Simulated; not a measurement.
# SiC (F-43m): the host for defect calculations, part 2 of 2

Before any defect goes in: SiC (F-43m) at rest, and how it screens a charge.

Plane-wave PAW DFT, PBEsol; relaxation of the host's cell and atoms; PAW set soft_1 (the session's first sound run).

So far, mean electronic dielectric tensor: step 3 (dielectric tensors of the host) 7.06.

## 5. Defect free supercell at the zone centre

Level of this step: plane-wave PAW DFT, PBEsol; single point of the defect-free host, a test of the k-point sampling; PAW set soft_1.

The supercell is run at the zone centre, to see how far that sampling misses the dense mesh.

System of this step: SiC (F-43m). The cell holds 128 atoms: 64 Si and 64 C. Its edges and angles: a = 12.323 Å, b = 12.323 Å, c = 12.323 Å, α = 60.0°, β = 60.0°, γ = 60.0°.

The input, pristine.sampling_gamma/input.yaml:

```yaml
crystal:
  lattice:
    - [0.0, 8.7138220132, 8.7138220132]
    - [8.7138220132, 0.0, 8.7138220132]
    - [8.7138220132, 8.7138220132, 0.0]
  atoms:
    - { symbol: Si, position: [0.0, 0.0, 0.0] }
    - { symbol: C, position: [0.0625, 0.0625, 0.0625] }
    - { symbol: Si, position: [0.0, 0.0, 0.25] }
    - { symbol: C, position: [0.0625, 0.0625, 0.3125] }
    - { symbol: Si, position: [0.0, 0.0, 0.5] }
    - { symbol: C, position: [0.0625, 0.0625, 0.5625] }
    - { symbol: Si, position: [0.0, 0.0, 0.75] }
    - { symbol: C, position: [0.0625, 0.0625, 0.8125] }
    - { symbol: Si, position: [0.0, 0.25, 0.0] }
    - { symbol: C, position: [0.0625, 0.3125, 0.0625] }
    - { symbol: Si, position: [0.0, 0.25, 0.25] }
    - { symbol: C, position: [0.0625, 0.3125, 0.3125] }
    - { symbol: Si, position: [0.0, 0.25, 0.5] }
    - { symbol: C, position: [0.0625, 0.3125, 0.5625] }
    - { symbol: Si, position: [0.0, 0.25, 0.75] }
    - { symbol: C, position: [0.0625, 0.3125, 0.8125] }
    - { symbol: Si, position: [0.0, 0.5, 0.0] }
    - { symbol: C, position: [0.0625, 0.5625, 0.0625] }
    - { symbol: Si, position: [0.0, 0.5, 0.25] }
    - { symbol: C, position: [0.0625, 0.5625, 0.3125] }
    - { symbol: Si, position: [0.0, 0.5, 0.5] }
    - { symbol: C, position: [0.0625, 0.5625, 0.5625] }
    - { symbol: Si, position: [0.0, 0.5, 0.75] }
    - { symbol: C, position: [0.0625, 0.5625, 0.8125] }
    - { symbol: Si, position: [0.0, 0.75, 0.0] }
    - { symbol: C, position: [0.0625, 0.8125, 0.0625] }
    - { symbol: Si, position: [0.0, 0.75, 0.25] }
    - { symbol: C, position: [0.0625, 0.8125, 0.3125] }
    - { symbol: Si, position: [0.0, 0.75, 0.5] }
    - { symbol: C, position: [0.0625, 0.8125, 0.5625] }
[... 92 atom lines left out ...]
    - { symbol: Si, position: [0.75, 0.75, 0.25] }
    - { symbol: C, position: [0.8125, 0.8125, 0.3125] }
    - { symbol: Si, position: [0.75, 0.75, 0.5] }
    - { symbol: C, position: [0.8125, 0.8125, 0.5625] }
    - { symbol: Si, position: [0.75, 0.75, 0.75] }
    - { symbol: C, position: [0.8125, 0.8125, 0.8125] }
basis:
  ecutwfc: 420
  xc_grid: 2
hamiltonian:
  xc: pbesol
  pseudopotentials: { kind: paw, paw: { folder: soft_1 }, xc_functional: pbe }
kpoints:
  mp_grid: { grid: [1, 1, 1] }
scf:
  occupations: { method: fermi_dirac, width: 0.01 }
  max_iter: 100
  lower_state_search: "off"
checkpoint:
  write: "../pristine.sampling_gamma.run"
  compress: false
  write_wavefunctions: false
  write_every: 100000
```

On the command line:

```bash
$ dft run input.yaml --threads 32 --pin off --max-ram 84787MiB --backend cuda --events-out ev --progress --plain --runs-dir out --max-vram 78GiB
```

Numbers of over 12 decimals in the logs are rounded to 6 here.

The program printed:

```text
[...]
GPU FFT provider: cuFFT
GPU libraries: cuBLAS 13.8.1, cuFFT 12.4.0, cuSOLVER 12.3.2
[...]
Crystal: 128 atoms, lattice volume = 1323.293 Å³
Basis set: ecut = 420 eV, 25893 PW (Γ), exchange–correlation on 180×180×180 points (8 copies of the dense FFT grid, shifted against one another)
Bands: 384, of which v1, the nominal top of the filled ones, is band 256 counted from 1 (255 counted from 0)
Symmetry: 1536 space group operations
[...]
k-points: 1
[...]
GPU buffer pool allocated for 729000 grid points (all kernels)
[...]
SCF iter   1: F=—  HF=-55684.967934 eV  |Δ(HF+E_count)|=         —  Δρ=1.35e-1  dr2=2.97e2  Hψ=1657
[...]
SCF iter   5: F=—  HF=-55589.017406 eV  |Δ(HF+E_count)|=   9.71e-3  Δρ=2.69e-4  dr2=8.43e-4  Hψ=520
automatic band count: iteration 5 solves 297 bands in place of 384: the levels show a gap, and the empty bands left out lie too high to hold charge; the band table lists the bands solved (type scf.n_extra_bands for more)
SCF iter   6: F=—  HF=-55589.017120 eV  |Δ(HF+E_count)|=   2.87e-4  Δρ=3.70e-5  dr2=1.29e-5  Hψ=513
[...]
SCF iter   8: F=-55589.017339 eV  HF=-55589.017339 eV  |Δ(HF+E_count)|=   2.18e-8  Δρ=1.56e-7  dr2=1.58e-10  Hψ=817
SCF 1 converged in 8 iterations: F = -55589.017339 eV  dr2 = 1.58e-10
[...]
SCF converged after 8 iterations
Free energy (F): -55589.017339 eV
[...]
Internal energy: -55589.017339 eV  (E = F + TS)
E sigma→0 (E₀):  -55589.017339 eV
Fermi energy:    10.084898 eV
[...]
```

The job ended after 1.6 s (1 × NVIDIA GB200 with 32 threads of Arm Neoverse V2, shared host; peak memory 1 GiB; 3.2 s of CPU time).

## 6. Defect free supercell at the quarter point

The supercell is run at one point off the zone centre, to see how far that sampling misses the dense mesh.

pristine.sampling_quarter/input.yaml, as its differences from pristine.sampling_gamma/input.yaml of step 5:

```diff
@@ -50,3 +50,3 @@
 kpoints:
-  mp_grid: { grid: [1, 1, 1] }
+  mp_grid: { grid: [1, 1, 1], shift: [0.25, 0.25, 0.25] }
 scf:
@@ -56,3 +56,3 @@
 checkpoint:
-  write: "../pristine.sampling_gamma.run"
+  write: "../pristine.sampling_quarter.run"
   compress: false
```

The program printed:

```text
[...]
GPU FFT provider: cuFFT
GPU libraries: cuBLAS 13.8.1, cuFFT 12.4.0, cuSOLVER 12.3.2
[...]
Crystal: 128 atoms, lattice volume = 1323.293 Å³
Basis set: ecut = 420 eV, 25893 PW (Γ), exchange–correlation on 180×180×180 points (8 copies of the dense FFT grid, shifted against one another)
Bands: 384, of which v1, the nominal top of the filled ones, is band 256 counted from 1 (255 counted from 0)
Symmetry: 384 space group operations
k-points: 1
[...]
GPU buffer pool allocated for 729000 grid points (all kernels)
[...]
SCF iter   1: F=—  HF=-55686.978320 eV  |Δ(HF+E_count)|=         —  Δρ=1.34e-1  dr2=2.93e2  Hψ=1765
[...]
SCF iter   8: F=-55593.288002 eV  HF=-55593.288002 eV  |Δ(HF+E_count)|=   5.01e-8  Δρ=1.47e-7  dr2=2.43e-10  Hψ=765
SCF 1 converged in 8 iterations: F = -55593.288002 eV  dr2 = 2.43e-10
[...]
SCF converged after 8 iterations
Free energy (F): -55593.288002 eV
[...]
Internal energy: -55593.288002 eV  (E = F + TS)
E sigma→0 (E₀):  -55593.288002 eV
Fermi energy:    10.183471 eV
[...]
```

It took 1.2 s on 1 × NVIDIA GB200 with 32 threads; peak memory 1.3 GiB.

## 7. Summary of results

* primitive cell vectors, lengths: 3.081, 3.081, 3.081 Å
* electronic dielectric constant: 7.06
* static dielectric constant: 10.44
* gap on the k-mesh of the response run (PBEsol): 1.39 eV
* energy an atom at the zone centre alone less that on the dense mesh: 0.065 eV
* energy an atom at one point at (¼, ¼, ¼) less that on the dense mesh: 0.032 eV

**Reading.** The k-mesh can miss the band edges, so this gap is an upper bound at this level. All at zero temperature.

Comparison with the measured values:

| quantity | measured | PBEsol |
| --- | --- | --- |
| lattice constant a (Å) | 4.357 | 4.357 (-0.0 %) |
| band gap (gap on the k-mesh) (eV) | 2.4 | 1.34 (-1.06 eV) |

Measured values from arxiv:1210.3244 (2012) and pmc:7200658 (2020).

**Verdict.** The lattice constant a matches within 0.05 %: good agreement. The band gap is off by -1.06 eV. Local and semilocal functionals usually give gaps below the measured ones. The computed gap is read on a k-mesh, which can miss the band edges. Zero-point and thermal motion shift the measured gap. The grades are ours: good and fair within 0.7 and 1.5 % for the lattice constant a. Zero-point motion and thermal expansion are not in the computed lattice constants.

[Logs are printed without paths, hosts, clocks, repeated set-up lines and the standing remarks that a program may print on its own settings, such as how far it seeks lower states.]

[Hosts, paths, dates, database ids (printed as entryN), source tags and the programs' standing remarks are cut or masked in the printed files.]

[Runs of the host that timed out are not shown.]

[For some hosts the program warned that the k-mesh of the response run may be too coarse for force constants and the static dielectric constant; such warnings are not always shown.]

[The program warned that the k-mesh of a response run behind this text may be too coarse: force constants, and the static dielectric constant and all else formed from them, are not shown converged.]
